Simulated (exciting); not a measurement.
# LiLuO2: the Lu L₃ edge from the Bethe–Salpeter equation, part 3 of 3

How far do the exchange and direct terms reshape the Lu L₃ edge of LiLuO2?

exciting sodium; X-ray absorption, core-level Bethe-Salpeter equation, exchange and statically screened direct term, Tamm-Dancoff, all-electron LAPW+lo LDA.

So far. Step 6 (Exchange alone): Maxima (height): 6.7 eV (0.91) and 22.1 eV (0.35). The spectrum is that of the independent-particle run within 1 %. Step 7 (Direct term alone): Maxima (height): 1.4 eV (1.00) and 20.1 eV (0.27). The spectrum is that of the singlet run within 1 %.

**8. Local-field cutoff**

Changed against the first singlet run: cutoff of the screened term (bohr⁻¹) from 3 to 1.5 and cutoff of the exchange term (bohr⁻¹) from 2 to 1.5.

The input, input.xml:

```
<input>
  <title>LiLuO2</title>
  <structure speciespath="." autormt="false" epslat="1.0e-5">
    <crystal>
      <basevect>3.0933263910 1.7859328245 9.5100967498</basevect>
      <basevect>-3.0933263910 1.7859328245 9.5100967498</basevect>
      <basevect>0.0000000000 -3.5718656490 9.5100967498</basevect>
    </crystal>
    <species speciesfile="Lu.xml" rmt="2.240">
      <atom coord="0.5000000000 0.5000000000 0.5000000000"/>
    </species>
    <species speciesfile="O.xml" rmt="1.831">
      <atom coord="0.7561130000 0.7561130000 0.7561130000"/>
      <atom coord="0.2438870000 0.2438870000 0.2438870000"/>
    </species>
    <species speciesfile="Li.xml" rmt="2.300">
      <atom coord="0.0000000000 0.0000000000 0.0000000000"/>
    </species>
  </structure>
  <groundstate do="skip" xctype="LDA_PW" ngridk="4 4 4" rgkmax="7" gmaxvr="14" nempty="8" swidth="0.001" maxscl="100" epsengy="1e-5"/>
  <xs xstype="BSE" ngridk="4 4 4" ngridq="4 4 4" vkloff="0.097 0.273 0.493" rgkmax="7" nempty="28" gqmax="1.5" lmaxapwwf="5" lmaxemat="3" broad="0.08599" tevout="true">
    <energywindow intv="335.129 336.746" points="439"/>
    <screening screentype="full" nempty="46"/>
    <BSE xas="true" xasspecies="1" xasatom="1" xasedge="L3" bsetype="singlet" nstlxas="1 24"/>
    <qpointset>
      <qpoint>0 0 0</qpoint>
    </qpointset>
    <plan>
      <doonly task="xsgeneigvec"/>
      <doonly task="screen"/>
      <doonly task="scrcoulint"/>
      <doonly task="exccoulint"/>
    </plan>
  </xs>
</input>
```

The input, input.xml for the last start (plan only):

```
  <plan>
    <doonly task="bse"/>
  </plan>
```

Started as:

```
OMP_NUM_THREADS=1 mpirun -n 4 exciting
OMP_NUM_THREADS=4 exciting
```

Numbers of over 12 decimals in the logs are rounded to 6 here.

Log:

```text
| EXCITING SODIUM started for task xsgeneigvec ( 301)                          =
One-shot GS runs for BSE calculations
One-shot GS runs for k+qmt/2 grids
Info(xsgeneigvec): Generating eigenvectors for Q-point      1
Info(xsgeneigvec): Generation of eigenvectors finished
| EXCITING SODIUM started for task screen ( 430)                               =
Info(screenlauncher): Calculating screening for unshifted q-grid.
Info(screenlauncher): Number of q points:      13
Info(screenlauncher): lowest (partially)  unoccupied state:     21
[...]
Info(setup_bse_block): Setting up RR part of hamiltonian
Info(setup_bse_block): Singlet spin state
Info(bse): Diagonalizing RR Hamiltonian (TDA)
Info(bse): Invoking Lapack routine ZHEEVR
      6144 eigen solutions found in the interval:
         i1=       1 i2=    6144
Info(bse): Writing excition energies and oscillator strengths to text file.
Info(makespectrum_dist): Making spectrum using formula for coupling with time reversed AR basis.
Info(makespectrum_dist): Using formalism for vanishing momentum transfer.
Info(writederived): Writing quantities derived from the macroscopic dielectric function.
Info(bselauncher): Spectrum finished for iqmt=  1
Info(bselauncher): All done for BSE type singlet
```

Wall time 10 min (4 MPI ranks of Arm Neoverse V1, shared host).

Wall time by task: xsgeneigvec 15 s, screen 2.1 min, scrcoulint 2.8 min, exccoulint 3.4 min, bse 1.8 min.

These settings are cheaper. The spectrum differs from the singlet run by 16 % r.m.s. Moving the earlier curve by -1.0 eV leaves 3 %. The highest maximum lies at 0.5 eV (1.01), against 1.4 eV (1.00). The first bright state moves from -1.71 to -2.36 eV. The kernels miss the short-range part of the Coulomb interaction, its components above their cutoff.

```
E (eV)  first run  this run
 -12.0       0.06      0.07
 -11.0       0.07      0.08
 -10.0       0.08      0.10
  -9.0       0.10      0.13
  -8.0       0.13      0.16
  -7.0       0.17      0.21
  -6.0       0.22      0.29
  -5.0       0.30      0.42
  -4.0       0.44      0.62
  -3.0       0.64      0.87
  -2.0       0.85      1.00
  -1.0       0.95      0.99
   0.0       0.96      1.00
   1.0       0.99      1.00
   2.0       0.99      0.90
   3.0       0.91      0.76
   4.0       0.77      0.61
   5.0       0.62      0.50
   6.0       0.52      0.43
   7.0       0.46      0.38
   8.0       0.39      0.34
   9.0       0.34      0.29
  10.0       0.30      0.26
  11.0       0.28      0.25
  12.0       0.26      0.24
  13.0       0.25      0.23
  14.0       0.24      0.22
  15.0       0.23      0.21
  16.0       0.22      0.21
  17.0       0.23      0.22
  18.0       0.24      0.23
  19.0       0.26      0.25
  20.0       0.27      0.26
  21.0       0.26      0.25
  22.0       0.24      0.23
  23.0       0.21      0.21
```

**9. Ground state with other settings**

In this try the input is made faulty on purpose, to show what that does.

The input, input.xml:

```
<input>
  <title>LiLuO2</title>
  <structure speciespath="." autormt="false" epslat="1.0e-5">
    <crystal>
      <basevect>3.0933263910 1.7859328245 9.5100967498</basevect>
      <basevect>-3.0933263910 1.7859328245 9.5100967498</basevect>
      <basevect>0.0000000000 -3.5718656490 9.5100967498</basevect>
    </crystal>
    <species speciesfile="Lu.xml" rmt="2.240">
      <atom coord="0.5000000000 0.5000000000 0.5000000000"/>
    </species>
    <species speciesfile="O.xml" rmt="1.831">
      <atom coord="0.7561130000 0.7561130000 0.7561130000"/>
      <atom coord="0.2438870000 0.2438870000 0.2438870000"/>
    </species>
    <species speciesfile="Li.xml" rmt="2.300">
      <atom coord="0.0000000000 0.0000000000 0.0000000000"/>
    </species>
  </structure>
  <groundstate do="fromscratch" xctype="LDA_PW" ngridk="4 4 4" rgkmax="4.5" gmaxvr="14" nempty="8" swidth="0.001" maxscl="100" epsengy="1e-5"/>
</input>
```

The input, SPECIES.xml, added lines:

```
<lo l="L">  <!-- L = 0, 1, 2, and 3 from Cs on -->
  <wf matchingOrder="0" trialEnergy="0.1500" searchE="false"/>
  <wf matchingOrder="1" trialEnergy="0.1500" searchE="false"/>
  <wf matchingOrder="0" trialEnergy="0.9000" searchE="false"/>
</lo>
```

Started as:

```
OMP_NUM_THREADS=1 mpirun -n 4 exciting
```

Log:

```text
EXCITING SODIUM started
********************************************************************************
* Ground-state run starting from atomic densities                              *
********************************************************************************
+ Starting initialization                                                      +
[... lattice and species ...]
 Spin treatment                             :    spin-unpolarised
 Number of Bravais lattice symmetries       :      12
[...]
+ Self-consistent loop stopped                                                 +
 STATE.OUT is written
********************************************************************************
* Groundstate module stopped                                                   *
********************************************************************************
 Total time spent (seconds)                 :        28.57
- CAUTION! Warnings have been written in file WARNING.OUT !                    -
| EXCITING SODIUM stopped                                                      =
[key lines of the parts left out:]
Total energy                               :    -14729.36870550
Fermi energy                               :         0.20689872
```

The job ended after 30 s (4 MPI ranks).

Against the second ground state the total energy moves by 1856 meV an atom and the gap by -0.34 eV.

**10. Another input**

In this try the input is made faulty on purpose, to show what that does.

input.xml: that of step 9 with these lines changed.

```diff
@@ -19,3 +19,19 @@
   </structure>
-  <groundstate do="fromscratch" xctype="LDA_PW" ngridk="4 4 4" rgkmax="4.5" gmaxvr="14" nempty="8" swidth="0.001" maxscl="100" epsengy="1e-5"/>
+  <groundstate do="skip" xctype="LDA_PW" ngridk="4 4 4" rgkmax="4.5" gmaxvr="14" nempty="8" swidth="0.001" maxscl="100" epsengy="1e-5"/>
+  <xs xstype="BSE" ngridk="4 4 4" ngridq="4 4 4" vkloff="0.097 0.273 0.493" rgkmax="4.5" nempty="28" gqmax="3" lmaxapwwf="5" lmaxemat="3" broad="0.08599" tevout="true">
+    <energywindow intv="335.096 336.713" points="439"/>
+    <screening screentype="full" nempty="46"/>
+    <BSE xas="true" xasspecies="1" xasatom="1" xasedge="L3" bsetype="singlet" nstlxas="1 24"/>
+    <qpointset>
+      <qpoint>0 0 0</qpoint>
+    </qpointset>
+    <plan>
+      <doonly task="xsgeneigvec"/>
+      <doonly task="writepmatxs"/>
+      <doonly task="scrgeneigvec"/>
+      <doonly task="scrwritepmat"/>
+      <doonly task="screen"/>
+      <doonly task="scrcoulint"/>
+    </plan>
+  </xs>
 </input>
```

The input, input.xml for the exchange start (cutoff and plan only):

```
  gqmax="2"
  <plan>
    <doonly task="exccoulint"/>
  </plan>
```

The input, input.xml for the last start (plan only):

```
  <plan>
    <doonly task="bse"/>
  </plan>
```

Started as:

```
OMP_NUM_THREADS=1 mpirun -n 4 exciting
OMP_NUM_THREADS=1 mpirun -n 4 exciting
OMP_NUM_THREADS=4 exciting
```

Log:

```text
| EXCITING SODIUM started for task xsgeneigvec ( 301)                          =
One-shot GS runs for BSE calculations
One-shot GS runs for k+qmt/2 grids
Info(xsgeneigvec): Generating eigenvectors for Q-point      1
Info(xsgeneigvec): Generation of eigenvectors finished
| EXCITING SODIUM started for task writepmatxs ( 320)                          =
Info(writepmatxs): Momentum matrix elements finished
| EXCITING SODIUM started for task scrgeneigvec ( 401)                         =
One-shot GS runs for BSE calculations
One-shot GS runs for k+qmt/2 grids
[...]
Info(setup_bse_block): Setting up RR part of hamiltonian
Info(setup_bse_block): Singlet spin state
Info(bse): Diagonalizing RR Hamiltonian (TDA)
Info(bse): Invoking Lapack routine ZHEEVR
      6144 eigen solutions found in the interval:
         i1=       1 i2=    6144
Info(bse): Writing excition energies and oscillator strengths to text file.
Info(makespectrum_dist): Making spectrum using formula for coupling with time reversed AR basis.
Info(makespectrum_dist): Using formalism for vanishing momentum transfer.
Info(writederived): Writing quantities derived from the macroscopic dielectric function.
Info(bselauncher): Spectrum finished for iqmt=  1
Info(bselauncher): All done for BSE type singlet
```

Elapsed: 16 min, on 4 MPI ranks.

The input has a fault: the basis cutoff rgkmax is far too low. The spectrum differs from the singlet run by 8 % r.m.s. The highest maximum lies at 1.0 eV (0.94), against 1.4 eV (1.00). The first bright state moves from -1.71 to -2.39 eV. The lowest bare transition of this run lies at -0.77 eV, against 0.15. A small basis shifts bands and core levels against each other.

```
E (eV)  first run  this run
 -12.0       0.06      0.06
 -11.0       0.07      0.07
 -10.0       0.08      0.09
  -9.0       0.10      0.11
  -8.0       0.13      0.14
  -7.0       0.17      0.18
  -6.0       0.22      0.25
  -5.0       0.30      0.35
  -4.0       0.44      0.51
  -3.0       0.64      0.71
  -2.0       0.85      0.85
  -1.0       0.95      0.89
   0.0       0.96      0.92
   1.0       0.99      0.94
   2.0       0.99      0.91
   3.0       0.91      0.81
   4.0       0.77      0.68
   5.0       0.62      0.57
   6.0       0.52      0.49
   7.0       0.46      0.43
   8.0       0.39      0.37
   9.0       0.34      0.32
  10.0       0.30      0.29
  11.0       0.28      0.27
  12.0       0.26      0.26
  13.0       0.25      0.25
  14.0       0.24      0.23
  15.0       0.23      0.23
  16.0       0.22      0.23
  17.0       0.23      0.24
  18.0       0.24      0.25
  19.0       0.26      0.27
  20.0       0.27      0.27
  21.0       0.26      0.25
  22.0       0.24      0.22
  23.0       0.21      0.20
```

**11. From independent particles to the full kernel**

```
      level  curve passes 0.15 (eV)  highest maximum (eV)  its height
         IP                    -3.0                   6.7        0.91
        RPA                    -3.0                   6.7        0.91
direct only                    -7.3                   1.4        1.00
    singlet                    -7.3                   1.4        1.00
```

```
E (eV)    IP   RPA  direct only  singlet
 -12.0  0.03  0.03         0.06     0.06
 -11.0  0.04  0.04         0.07     0.07
 -10.0  0.04  0.04         0.08     0.08
  -9.0  0.05  0.05         0.10     0.10
  -8.0  0.06  0.06         0.13     0.13
  -7.0  0.07  0.07         0.17     0.17
  -6.0  0.08  0.08         0.22     0.22
  -5.0  0.10  0.10         0.30     0.30
  -4.0  0.12  0.12         0.44     0.44
  -3.0  0.15  0.15         0.64     0.64
  -2.0  0.20  0.20         0.85     0.85
  -1.0  0.28  0.28         0.95     0.95
   0.0  0.40  0.40         0.96     0.96
   1.0  0.53  0.53         0.99     0.99
   2.0  0.66  0.66         0.99     0.99
   3.0  0.76  0.76         0.91     0.91
   4.0  0.81  0.81         0.77     0.77
   5.0  0.85  0.85         0.62     0.62
   6.0  0.89  0.89         0.52     0.52
   7.0  0.91  0.91         0.45     0.46
   8.0  0.86  0.86         0.39     0.39
   9.0  0.75  0.75         0.34     0.34
  10.0  0.62  0.62         0.30     0.30
  11.0  0.51  0.51         0.27     0.28
  12.0  0.43  0.43         0.26     0.26
  13.0  0.38  0.38         0.25     0.25
  14.0  0.35  0.35         0.24     0.24
  15.0  0.32  0.32         0.23     0.23
  16.0  0.30  0.30         0.22     0.22
  17.0  0.28  0.28         0.23     0.23
  18.0  0.28  0.28         0.24     0.24
  19.0  0.29  0.29         0.26     0.26
  20.0  0.31  0.31         0.27     0.27
  21.0  0.34  0.34         0.26     0.26
  22.0  0.35  0.35         0.24     0.24
  23.0  0.34  0.34         0.21     0.21
```

**12. Outcome**

| Quantity | Value |
| --- | --- |
| absorber and edge | Lu L₃, atom 1 |
| surroundings | 6 O at 2.22 Å (octahedral, site symmetry -3m) |
| first bright state | -1.71 eV from the Kohn–Sham onset, on this mesh |
| highest maximum | 1.4 eV |
| cost of the BSE run | 19 min on 4 MPI ranks of Arm Neoverse V1, shared host; the last task ran on as many threads |

What this shows: Is a core exciton bound? Yes on this mesh: the first bright state (over 5 % of the brightest) lies at -1.71 eV from the Kohn–Sham onset and at -1.86 eV from the lowest bare transition of its own mesh. Exchange alone changes the independent-particle spectrum by 0.0 % r.m.s. Leaving exchange out of the full kernel changes the spectrum by 0.0 % r.m.s. Binding energies aren't converged on 64 k points, and fine structure above the first lines is partly noise of the mesh. Exchange and the short-range direct term aren't converged in the kernel cutoff. The zero comes from the unshifted 4×4×4 ground-state mesh; it is exact only where the band minimum lies on that mesh. The conduction states carry no spin here, so the exchange coupling to the spinor core hole is only partly held. This core level is treated alone, with no coupling to its spin–orbit partner. The Kohn–Sham onset, 9131 eV, is no photon energy (tabulated edge of the element: 9244 eV): the scale needs a rigid shift. Bands and screening come from semilocal DFT, whose small gap overscreens. Vibrations and energy-dependent lifetimes are left out. The structure is a Materials Project entry, computed there, and may be a hypothetical form.

[Banner, clock and machine lines of the logs are left out without a mark of their own.]

[Logs are printed without paths, hosts, clocks, repeated set-up lines and the standing remarks that a program may print on its own settings, such as how far it seeks lower states.]

[Hosts, paths, dates, database ids (printed as entryN), source tags and the programs' standing remarks are cut or masked in the printed files.]
